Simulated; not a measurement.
# NbB2 (P6/mmm): from the cell to its phonons, part 2 of 2

Task: relax NbB2 (P6/mmm), then find its harmonic phonons.

DFT PBEsol, scalar-relativistic, plane waves, PAW.

So far. Step 3 (Relaxing to small forces for the phonons): The forces vanish by symmetry and the pressure is 0.002 GPa, within the tolerances set. The cell now holds 9.10 Å³/atom. The relaxed cell has a = 3.096, c = 3.288 Å (conventional setting).

## (4) Modes at Γ

The zone centre comes first: it holds the modes that light can see, as far as symmetry allows. No field response is asked, since the mesh shows no gap.

File input.yaml:

```yaml
crystal:
  lattice:
    - [3.0958108095, 0.0, 0.0]
    - [-1.5479054047, 2.6810508063, 0.0]
    - [0.0, 0.0, 3.2880993896]
  atoms:
    - { symbol: Nb, position: [0.0, 0.0, 0.0] }
    - { symbol: B, position: [0.3333333333, 0.6666666667, 0.5] }
    - { symbol: B, position: [0.6666666667, 0.3333333333, 0.5] }
kpoints:
  mp_grid: { grid: [18, 18, 16] }
hamiltonian:
  xc: pbesol
scf:
  occupations: { method: methfessel_paxton, width: 0.2 }
output:
  eigenvalues: true
phonons:
  method: dfpt
```

Started as:

```
dft run input.yaml --threads 4 --pin off --max-ram 14336MiB --backend cpu --events-out ev --progress --plain --runs-dir out
```

Numbers of over 12 decimals in the logs are rounded to 6 here.

Log:

```text
zone centre: on kpoints.mp_grid the ground state, and the responses unless they are solved on pairs of k-points, stand on 819 of the mesh's 5184 k-points, reduced under 4 symmetry operations, with k and −k counted as one. Each operation leaves every solved displacement unchanged or reverses it
[...]
Crystal: 3 atoms, lattice volume = 27.291 Å³
Basis set: ecut = 420 eV, 551 PW (Γ), exchange–correlation on 48×48×48 points (8 copies of the dense FFT grid, shifted against one another)
Bands: 14, of which v1, the nominal top of the filled ones, is band 10 counted from 1 (9 counted from 0)
Symmetry: 24 space group operations
k-points: 819 of 5184 (irreducible under 4 space group operations, time reversal used)
[...]
SCF iter   1: F=—  HF=-4803.156025 eV  |F-HF|=—  |Δ(HF+E_count)|=         —  Δρ=4.58e-3  dr2=7.88e-3  ethr=1.77e-3  ⟨swp⟩=5.2  Hψ=58282  notcnv=0
[...]
SCF iter   8: F=-4803.153699 eV  HF=-4803.153699 eV  |F-HF|=9.09e-13  |Δ(HF+E_count)|=  3.64e-12  S|Δr|=    0.00e0  Δρ=4.55e-8  dr2=1.97e-13  ethr=1.00e-12  ⟨swp⟩=5.7  Hψ=45662  notcnv=0
SCF 1 converged in 8 iterations: F = -4803.153699 eV  dr2 = 1.97e-13
[...]
DFPT response loops at Γ: preconditioner auto → Kerker (q_TF=auto, 2.568 Å⁻¹) (partly filled bands, converged f_vac=0.000); β = 1.00, the filter's whole step (`scf.mixing.beta` (0.50) is not read by the response loops under this deck's `scf.mixing.preconditioner`; to damp them name `kerker` or `kerker_dos`, under which they read `scf.mixing.beta`, and type it under 1.00, their step now; both keys bind the ground state too); Broyden in place of MSR1
SCF converged after 8 iterations
[...]
Free energy (F): -4803.153699 eV
[...]
Internal energy: -4803.154219 eV  (E = F + TS)
E sigma→0 (E₀):  -4803.153829 eV
Entropy (-TS):   0.000520 eV (0.173 meV/atom)
Fermi energy:    18.689623 eV
[...]
--- Band table (eV; the first three rows and the last of 819) ---
  k-point 0: bands = [... 6 lower, 14.2355, 14.2967, 15.5547, 19.9263, 19.9263, 21.8893, 21.8893, 22.9056]
  k-point 1: bands = [... 6 lower, 14.2803, 14.2803, 15.8043, 19.6449, 19.6449, 21.7428, 21.7428, 22.9563]
  k-point 2: bands = [... 6 lower, 14.4145, 14.4145, 16.3043, 19.0539, 19.0539, 21.3346, 21.3346, 22.9439]
  k-point 818: bands = [... 6 lower, 12.5773, 13.6719, 14.2798, 20.7334, 21.9337, 22.2307, 23.8424, 25.4779]
--- Phonons (Γ-DFPT): 4 representative perturbations + reference, on 819 of 5184 k-points (Σ response iterations 12) ---
  k mesh reduced under 4 symmetry operations, with k and −k counted as one. Each operation leaves every solved displacement unchanged or reverses it
  ASR residual: 2.972e-5 → 0.000e0 eV/Å²; symmetrization residual: 9.855e-7 eV/Å²
  ASR residual per site (eV/Å²): 2.97e-5 6.91e-6 6.91e-6
  Γ frequencies (cm⁻¹): 0.00 0.00 0.00 431.78 431.78 488.13 551.96 808.07 808.07
  non-analytic LO–TO correction: not included (Born effective charges unavailable; polar crystals: no LO–TO splitting at Γ)
```

Elapsed: 26 s, on 4 threads of Arm Neoverse V2, shared host; peak memory 1.2 GiB.

Numbers from this step:

* sum-rule residual before enforcement: 2.97e-5 eV/Å²
* point group: 6/mmm
* highest optical mode at the zone centre (no LO-TO term): 808.1 cm⁻¹
* lowest optical zone-centre mode: 431.8 cm⁻¹

Patterns of degenerate modes are one choice out of their space. The modes at Γ (shares of kinetic energy by element, %):

| mode | frequency (cm⁻¹) | symmetry | Nb % | B % |
| --- | --- | --- | --- | --- |
| 1 | 0.0 | acoustic | 81 | 19 |
| 2 | 0.0 | acoustic | 81 | 19 |
| 3 | 0.0 | acoustic | 81 | 19 |
| 4 | 431.8 | E1u | 19 | 81 |
| 5 | 431.8 | E1u | 19 | 81 |
| 6 | 488.1 | A2u | 19 | 81 |
| 7 | 552.0 | B1g | 0 | 100 |
| 8 | 808.1 | E2g | 0 | 100 |
| 9 | 808.1 | E2g | 0 | 100 |

Displacements in mode 5 (431.8 cm⁻¹), the largest set to 1:
```
Nb1  0.00 -0.23  0.00
B2   0.00  1.00  0.00
B3   0.00  1.00  0.00
```

Displacements in mode 9 (808.1 cm⁻¹), the largest set to 1:
```
Nb1  0.00  0.00  0.00
B2  -0.05  1.00  0.00
B3   0.05 -1.00  0.00
```

Before it was imposed, the acoustic sum rule was missed by 3.0e-5 eV/Å². Small misses are needed for a sound result but don't prove that mesh and cutoff are converged. The lowest optical mode is real, 432 cm⁻¹.

## (5) Phonons on a q mesh

Stability and thermal properties need the whole zone. Linear response on a 3×3×4 q mesh gives force constants as far as a supercell of that size would.

Edit input.yaml of step 4 so:

```diff
@@ -19 +19,9 @@
   method: dfpt
+  qmesh: [3, 3, 4]
+  temperatures: { t_max: 1000, t_step: 50 }
+  qpath:
+    path:
+      - [[0.0, 0.0, 0.0], [0.5, 0.0, 0.0], [0.33333333, 0.33333333, 0.0], [0.0, 0.0, 0.0], [0.0, 0.0, 0.5], [0.5, 0.0, 0.5], [0.33333333, 0.33333333, 0.5], [0.0, 0.0, 0.5]]
+      - [[0.5, 0.0, 0.5], [0.5, 0.0, 0.0]]
+      - [[0.33333333, 0.33333333, 0.5], [0.33333333, 0.33333333, 0.0]]
+    npoints: 10
```

Log:

```text
[...]
Crystal: 3 atoms, lattice volume = 27.291 Å³
Basis set: ecut = 420 eV, 551 PW (Γ), exchange–correlation on 48×48×48 points (8 copies of the dense FFT grid, shifted against one another)
Bands: 14, of which v1, the nominal top of the filled ones, is band 10 counted from 1 (9 counted from 0)
Symmetry: 24 space group operations
k-points: 333 of 5184
[...]
SCF iter   1: F=—  HF=-4803.156023 eV  |F-HF|=—  |Δ(HF+E_count)|=         —  Δρ=4.58e-3  dr2=7.88e-3  ethr=1.77e-3  ⟨swp⟩=5.2  Hψ=23729  notcnv=0
[...]
SCF iter   8: F=-4803.153699 eV  HF=-4803.153699 eV  |F-HF|=1.82e-12  |Δ(HF+E_count)|=  3.64e-12  S|Δr|=    0.00e0  Δρ=4.56e-8  dr2=1.95e-13  ethr=1.00e-12  ⟨swp⟩=5.7  Hψ=18632  notcnv=0
SCF 1 converged in 8 iterations: F = -4803.153699 eV  dr2 = 1.95e-13
[...]
phonons: the bands overlap, so this run is a metal and interpolates without the dipole-dipole term. If the crystal is really an insulator or semiconductor, its LO-TO splitting is missing
NSCF: frozen V_eff on 333 k-points
[...]
DFPT response loops at q = (0, 0, 0) (fractional): preconditioner auto → Kerker (q_TF=auto, 2.568 Å⁻¹) (partly filled bands, converged f_vac=0.000); β = 1.00, the filter's whole step (`scf.mixing.beta` (0.50) is not read by the response loops under this deck's `scf.mixing.preconditioner`; to damp them name `kerker` or `kerker_dos`, under which they read `scf.mixing.beta`, and type it under 1.00, their step now; both keys bind the ground state too); Broyden in place of MSR1
[...]
SCF converged after 8 iterations
[...]
Free energy (F): -4803.153699 eV
[...]
Internal energy: -4803.154219 eV  (E = F + TS)
E sigma→0 (E₀):  -4803.153829 eV
Entropy (-TS):   0.000520 eV (0.173 meV/atom)
Fermi energy:    18.689623 eV
[...]
--- Band table (eV; the first three rows and the last of 333) ---
  k-point 0: bands = [... 6 lower, 14.2355, 14.2967, 15.5547, 19.9263, 19.9263, 21.8893, 21.8893, 22.9056]
  k-point 1: bands = [... 6 lower, 14.2803, 14.2803, 15.8043, 19.6449, 19.6449, 21.7428, 21.7428, 22.9563]
  k-point 2: bands = [... 6 lower, 14.4145, 14.4145, 16.3043, 19.0539, 19.0539, 21.3346, 21.3346, 22.9439]
  k-point 332: bands = [... 6 lower, 12.4745, 14.2829, 14.2829, 20.9534, 23.3872, 23.3872, 23.8088, 23.8088]
--- Phonons (Γ-DFPT): 4 representative perturbations + reference (Σ response iterations 12) ---
  ASR residual: 2.847e-5 → 0.000e0 eV/Å²; symmetrization residual: 8.150e-7 eV/Å²
  ASR residual per site (eV/Å²): 2.85e-5 7.08e-6 7.08e-6
  Γ frequencies (cm⁻¹): 0.00 0.00 0.00 431.78 431.78 488.13 551.96 808.07 808.07
--- Phonons (arbitrary-q DFPT): 9 irreducible q on the 3×3×4 mesh ---
  q = [0.0000, 0.0000, 0.0000] (star 1, of the zone-centre solve; hermiticity 1.02e-7, symmetrization 2.77e-11): -0.00 -0.00 0.00 431.78 431.78 488.13 551.96 808.07 808.07
  q = [0.0000, 0.0000, 0.2500] (star 2, 4 solved perturbations in 4096 linear systems a pass and spin channel, the states on 1456 of 5184 k-point pairs; hermiticity 2.20e-7, symmetrization 8.80e-10): 124.86 124.86 164.86 423.36 423.36 519.15 536.89 788.62 788.62
[...]
q = [0.0000, 0.3333, 0.0000] (star 6, 6 solved perturbations on 1539 of 5184 k-point pairs; hermiticity 1.39e-7, symmetrization 2.34e-10): 172.43 186.38 236.79 488.93 493.11 521.74 618.12 773.08 787.89
[...]
sum rule: each row above includes the acoustic sum rule's correction from the zone centre's row sums; it moved no ω² by more than (0.42 cm⁻¹)²
  mesh force constants: q→R imaginary residual 0.00e0; ASR residual 2.847e-5 → 0.000e0 eV/Å²; symmetrization residual 1.243e-14 eV/Å²
  interpolated dispersion: 93 rows × 9 modes
  density of states and harmonic sums: on the 24×24×20 q-mesh, interpolated from the force constants of a 3×3×4 supercell (no non-analytic term)
  largest difference from the sums on the solved wave vectors: F 1.54e-2 eV, S 2.26e-5 and C_V 7.16e-6 eV/K
  zero-point energy: 0.267237 eV/cell   skipped modes (ω ≤ 0): 3   left out of the sums: 2.89e-5 of the cell's modes: C_V's classical limit lies that fraction below 3 k_B per atom; for a crystal, a wire or a layer, F and S can be off by more, and a phonons.interpolated_qmesh denser along its periods is the remedy for the sampling
```

Elapsed: 6.4 min, on 4 threads; peak memory 2.7 GiB; 25 min of CPU time.

Numbers from this step:

```
sum-rule residual before enforcement                       : 2.85e-5 eV/Å²
lowest frequency on the path                               : 0 cm⁻¹
highest frequency on the path or at a solved wavevector    : 823.6 cm⁻¹
mean frequency                                             : 479 cm⁻¹
Debye temperature (second moment)                          : 981 K
logarithmic mean frequency                                 : 415.9 cm⁻¹
lowest mode on the q mesh (acoustic modes at Γ apart)      : 124.9 cm⁻¹
zero-point energy per atom                                 : 89.08 meV
heat capacity at 300 K                                     : 16.17 J/(mol atoms K)
vibrational entropy at 300 K                               : 13.10 J/(mol atoms K)
edges of the widest gap between branches, on path and mesh : 252.4, 423.4 cm⁻¹
```

Frequencies (cm⁻¹) solved at each irreducible wavevector; negative means imaginary. Frequencies by wavevector, by row:

| q in reciprocal lattice units | star | mode 1 | mode 2 | mode 3 | mode 4 | mode 5 | mode 6 | mode 7 | mode 8 | mode 9 |
| --- | --- | --- | --- | --- | --- | --- | --- | --- | --- | --- |
| 0 0 0 | 1 | 0 | 0 | 0 | 431.8 | 431.8 | 488.1 | 552 | 808.1 | 808.1 |
| 0 0 0.25 | 2 | 124.9 | 124.9 | 164.9 | 423.4 | 423.4 | 519.1 | 536.9 | 788.6 | 788.6 |
| 0 0 -0.5 | 1 | 170.3 | 170.3 | 217.2 | 429.2 | 429.2 | 562.8 | 564.1 | 788.1 | 788.1 |
| 0 0.3333 0 | 6 | 172.4 | 186.4 | 236.8 | 488.9 | 493.1 | 521.7 | 618.1 | 773.1 | 787.9 |
| 0 0.3333 0.25 | 12 | 189.9 | 194.9 | 238.8 | 480.8 | 514.7 | 543.4 | 615.4 | 770.8 | 784.4 |
| 0 0.3333 -0.5 | 6 | 172.5 | 186.7 | 222.2 | 477.8 | 524.9 | 573.1 | 601.1 | 782.5 | 790.4 |
| 0.3333 0.3333 0 | 2 | 204.8 | 231.5 | 231.5 | 485.4 | 485.4 | 575.4 | 702.9 | 702.9 | 823.6 |
| 0.3333 0.3333 0.25 | 4 | 212.8 | 230 | 230 | 534.6 | 534.6 | 587.4 | 689.8 | 689.8 | 798.1 |
| 0.3333 0.3333 -0.5 | 2 | 167.1 | 234.9 | 234.9 | 573.1 | 573.1 | 603.5 | 664.1 | 664.1 | 772.5 |

Interpolated from a 3×3×4 q mesh. Phonon branches along the path, in cm⁻¹:

| point | branch 1 | branch 2 | branch 3 | branch 4 | branch 5 | branch 6 | branch 7 | branch 8 | branch 9 |
| --- | --- | --- | --- | --- | --- | --- | --- | --- | --- |
| Γ | 0 | 0 | 0 | 432 | 432 | 488 | 552 | 808 | 808 |
| halfway | 148 | 157 | 212 | 469 | 491 | 531 | 549 | 785 | 798 |
| M | 190 | 207 | 252 | 476 | 520 | 522 | 706 | 759 | 761 |
| halfway | 197 | 215 | 246 | 478 | 506 | 546 | 700 | 726 | 802 |
| K | 205 | 232 | 232 | 485 | 485 | 575 | 703 | 703 | 824 |
| halfway | 162 | 175 | 223 | 485 | 493 | 522 | 577 | 786 | 790 |
| Γ | 0 | 0 | 0 | 432 | 432 | 488 | 552 | 808 | 808 |
| halfway | 125 | 125 | 165 | 423 | 423 | 519 | 537 | 789 | 789 |
| A | 170 | 170 | 217 | 429 | 429 | 563 | 564 | 788 | 788 |
| halfway | 180 | 183 | 204 | 464 | 536 | 540 | 563 | 788 | 802 |
| L | 163 | 194 | 241 | 490 | 518 | 589 | 716 | 720 | 774 |
| halfway | 165 | 211 | 242 | 533 | 541 | 586 | 696 | 699 | 774 |
| H | 167 | 235 | 235 | 573 | 573 | 604 | 664 | 664 | 772 |
| halfway | 178 | 189 | 210 | 489 | 544 | 550 | 557 | 787 | 796 |
| A | 170 | 170 | 217 | 429 | 429 | 563 | 564 | 788 | 788 |
| jump to L | 163 | 194 | 241 | 490 | 518 | 589 | 716 | 720 | 774 |
| halfway | 209 | 211 | 246 | 503 | 523 | 546 | 713 | 738 | 762 |
| M | 190 | 207 | 252 | 476 | 520 | 522 | 706 | 759 | 761 |
| jump to H | 167 | 235 | 235 | 573 | 573 | 604 | 664 | 664 | 772 |
| halfway | 213 | 230 | 230 | 535 | 535 | 587 | 690 | 690 | 798 |
| K | 205 | 232 | 232 | 485 | 485 | 575 | 703 | 703 | 824 |

The phonon branches as a text plot (rows in cm⁻¹):

```
    806 |*****    *************   *****          ****        ****
    772 |   ******    ***      ******************************
    738 |       ***  *                  *              ***
    703 |      ******                    ***  *       ******  ***
    669 |     *      *                  *   **              **
    635 |             **               *      *
    601 |    *                          ********            **
    566 |*        ****  *  **    *******    ************    * ***
    532 | ********    * ***  ****    *******   ****   ****** **
    498 |******  **************        ****     **    ****     **
    463 | ***  ****      **        ****           **      **
    429 |**               ***********              ***
    395 |
    360 |
    326 |
    292 |
    257 |     *****                      ***          ******
    223 |   **  *********        ***  ***  ******* *** **********
    189 |  * ************       * *********     ***** **  ****
    154 |   **          **    *****    *********    **
    120 | **             **   **
     86 | *               *  *
     51 |*                 * *
     17 |                   *
         Γ      M   K       Γ     A      L   H      A|L   M|H   K
```

The phonon density of states has structure finer than the step of the table below, so its rows give means over 25 cm⁻¹, whole bins alone (the curve runs from 5 to 825 cm⁻¹). Peaks (cm⁻¹: height): 205.0: 0.0467, 235.0: 0.0360, 525.0: 0.0401, 785.0: 0.0572.

Tetrahedra on a 24×24×20 mesh, mean over bins of 10 cm-1. Interpolated from a 3×3×4 q mesh. Table of phonon density of states by wavenumber; means over each step:

| wavenumber (cm⁻¹) | phonon density of states (1/cm⁻¹/cell) |
| --- | --- |
| 25 | 7.5e-5 |
| 50 | 3.3e-4 |
| 75 | 8.3e-4 |
| 100 | 0.00171 |
| 125 | 0.00335 |
| 150 | 0.00783 |
| 175 | 0.0258 |
| 200 | 0.0374 |
| 225 | 0.0277 |
| 250 | 0.0149 |
| 275 | 5.0e-5 |
| 300 | 0 |
| 325 | 0 |
| 350 | 0 |
| 375 | 0 |
| 400 | 0 |
| 425 | 0.00297 |
| 450 | 0.00789 |
| 475 | 0.0135 |
| 500 | 0.0299 |
| 525 | 0.0342 |
| 550 | 0.0292 |
| 575 | 0.0153 |
| 600 | 0.00474 |
| 625 | 0.00435 |
| 650 | 0.00552 |
| 675 | 0.00717 |
| 700 | 0.00732 |
| 725 | 0.00635 |
| 750 | 0.00965 |
| 775 | 0.0352 |
| 800 | 0.0256 |

The partial phonon density of states has structure finer than the step of the table below, so its rows give means over 20 cm⁻¹, whole bins alone (the curve runs from -10 to 858 cm⁻¹). Peaks (cm⁻¹: height): B 519.7: 0.0347, 787.3: 0.0502; Nb 203.0: 0.0406, 235.7: 0.0323.

Phonopy on the run's constants, 21x21x17 mesh, Gaussian sigma 6.2 cm-1. Interpolated from a 3×3×4 q mesh. Partial phonon density of states against wavenumber; means over each step; values in 1/cm⁻¹/cell:

| wavenumber (cm⁻¹) | B | Nb |
| --- | --- | --- |
| 0 | 0 | 1.5e-5 |
| 20 | 5.4e-6 | 2.8e-5 |
| 40 | 4.2e-5 | 1.9e-4 |
| 60 | 9.1e-5 | 4.5e-4 |
| 80 | 1.4e-4 | 7.8e-4 |
| 100 | 2.4e-4 | 0.00149 |
| 120 | 3.3e-4 | 0.00257 |
| 140 | 4.6e-4 | 0.00471 |
| 160 | 6.5e-4 | 0.0126 |
| 180 | 8.3e-4 | 0.0281 |
| 200 | 5.9e-4 | 0.0372 |
| 220 | 3.7e-4 | 0.0278 |
| 240 | 5.0e-4 | 0.0265 |
| 260 | 4.7e-5 | 0.00334 |
| 280 | 0 | 3.0e-6 |
| 300 | 0 | 0 |
| 320 | 0 | 0 |
| 340 | 0 | 0 |
| 360 | 0 | 0 |
| 380 | 0 | 0 |
| 400 | 6.3e-6 | 0 |
| 420 | 0.00158 | 1.3e-4 |
| 440 | 0.00636 | 5.0e-4 |
| 460 | 0.00816 | 4.3e-4 |
| 480 | 0.0164 | 5.9e-4 |
| 500 | 0.0290 | 9.0e-4 |
| 520 | 0.0333 | 7.5e-4 |
| 540 | 0.0323 | 4.1e-4 |
| 560 | 0.0236 | 1.5e-4 |
| 580 | 0.0127 | 6.0e-5 |
| 600 | 0.00457 | 3.0e-5 |
| 620 | 0.00413 | 2.5e-5 |
| 640 | 0.00493 | 2.0e-5 |
| 660 | 0.00605 | 2.0e-5 |
| 680 | 0.00746 | 2.5e-5 |
| 700 | 0.00747 | 2.9e-5 |
| 720 | 0.00598 | 2.8e-5 |
| 740 | 0.00779 | 3.0e-5 |
| 760 | 0.0146 | 4.8e-5 |
| 780 | 0.0421 | 8.8e-5 |
| 800 | 0.0253 | 2.8e-5 |
| 820 | 0.00203 | 1.2e-6 |
| 840 | 3.7e-5 | 0 |

Harmonic thermodynamic functions per atom, from the density of states. Interpolated from a 3×3×4 q mesh. Thermodynamic functions, by row:

| T (K) | F_vib (meV/atom) | S (J/mol-atom/K) | C_V (J/mol-atom/K) |
| --- | --- | --- | --- |
| 0 | 89.08 | 0 | 0 |
| 50 | 89.05 | 0.292 | 1.077 |
| 100 | 88.47 | 2.17 | 4.747 |
| 200 | 83.52 | 7.521 | 11.3 |
| 300 | 72.81 | 13.1 | 16.17 |
| 400 | 56.54 | 18.19 | 19.12 |
| 500 | 35.31 | 22.66 | 20.89 |
| 600 | 9.75 | 26.58 | 21.98 |
| 700 | -19.62 | 30.02 | 22.7 |
| 800 | -52.35 | 33.09 | 23.19 |
| 900 | -88.1 | 35.84 | 23.54 |
| 1000 | -126.6 | 38.34 | 23.8 |

Harmonic mean-square displacement, third of the trace. Interpolated from a 3×3×4 q mesh. Mean square displacements, by row:

| T (K) | Nb1 U_eq (Å²) | B2 U_eq (Å²) | B3 U_eq (Å²) |
| --- | --- | --- | --- |
| 0 | 9.30e-4 | 0.00272 | 0.00272 |
| 100 | 0.00111 | 0.00279 | 0.00279 |
| 300 | 0.00232 | 0.00345 | 0.00345 |
| 600 | 0.00443 | 0.00531 | 0.00531 |

Symmetry leaves 9 wavevectors to solve. The lowest mode among them, the acoustic zeros apart, lies at q = (0, 0, 0.25) and is real, 125 cm⁻¹.

## (6) Results

| Property | Result |
| --- | --- |
| space group after relaxation (within 0.01 Å) | P6/mmm |
| volume per atom | 9.10 Å³ |
| electronic character | no gap on this mesh |
| highest optical mode at the zone centre (no LO-TO term) | 808 cm⁻¹ |
| lowest optical zone-centre mode | 432 cm⁻¹ |
| lowest mode on the q mesh (acoustic modes at Γ apart) | 125 cm⁻¹ |
| highest frequency on the path or at a solved wavevector | 824 cm⁻¹ |
| zero-point energy per atom | 89.1 meV |
| heat capacity at 300 K | 16.2 J/(mol atoms K) |
| vibrational entropy at 300 K | 13.1 J/(mol atoms K) |
| Debye temperature (second moment) | 981 K |
| imaginary modes on the 3×3×4 q mesh | none |

What this shows: The structure is a minimum as far as tested: no mode is imaginary at the 9 irreducible wavevectors of the 3×3×4 mesh, and the softest away from the acoustic zeros lies at 125 cm⁻¹. The optical modes at Γ span 432 to 808 cm⁻¹. The highest mode in this list at Γ, 808.1 cm⁻¹, is mostly motion of B (100 % of the kinetic energy). On the path and the mesh, the widest gap between branches runs from 252 to 423 cm⁻¹. With no gap, or one that is small against the smearing, the frequencies hang on the k mesh and the smearing, most of all near Kohn anomalies. The phonon runs are without spin polarisation, although the cell has an odd electron count. These are harmonic frequencies at zero temperature: anharmonic shifts, linewidths and thermal expansion are left out.

[Logs are printed without paths, hosts, clocks, repeated set-up lines and the standing remarks that a program may print on its own settings, such as how far it seeks lower states.]

[Hosts, paths, dates, database ids (printed as entryN), source tags and the programs' standing remarks are cut or masked in the printed files.]
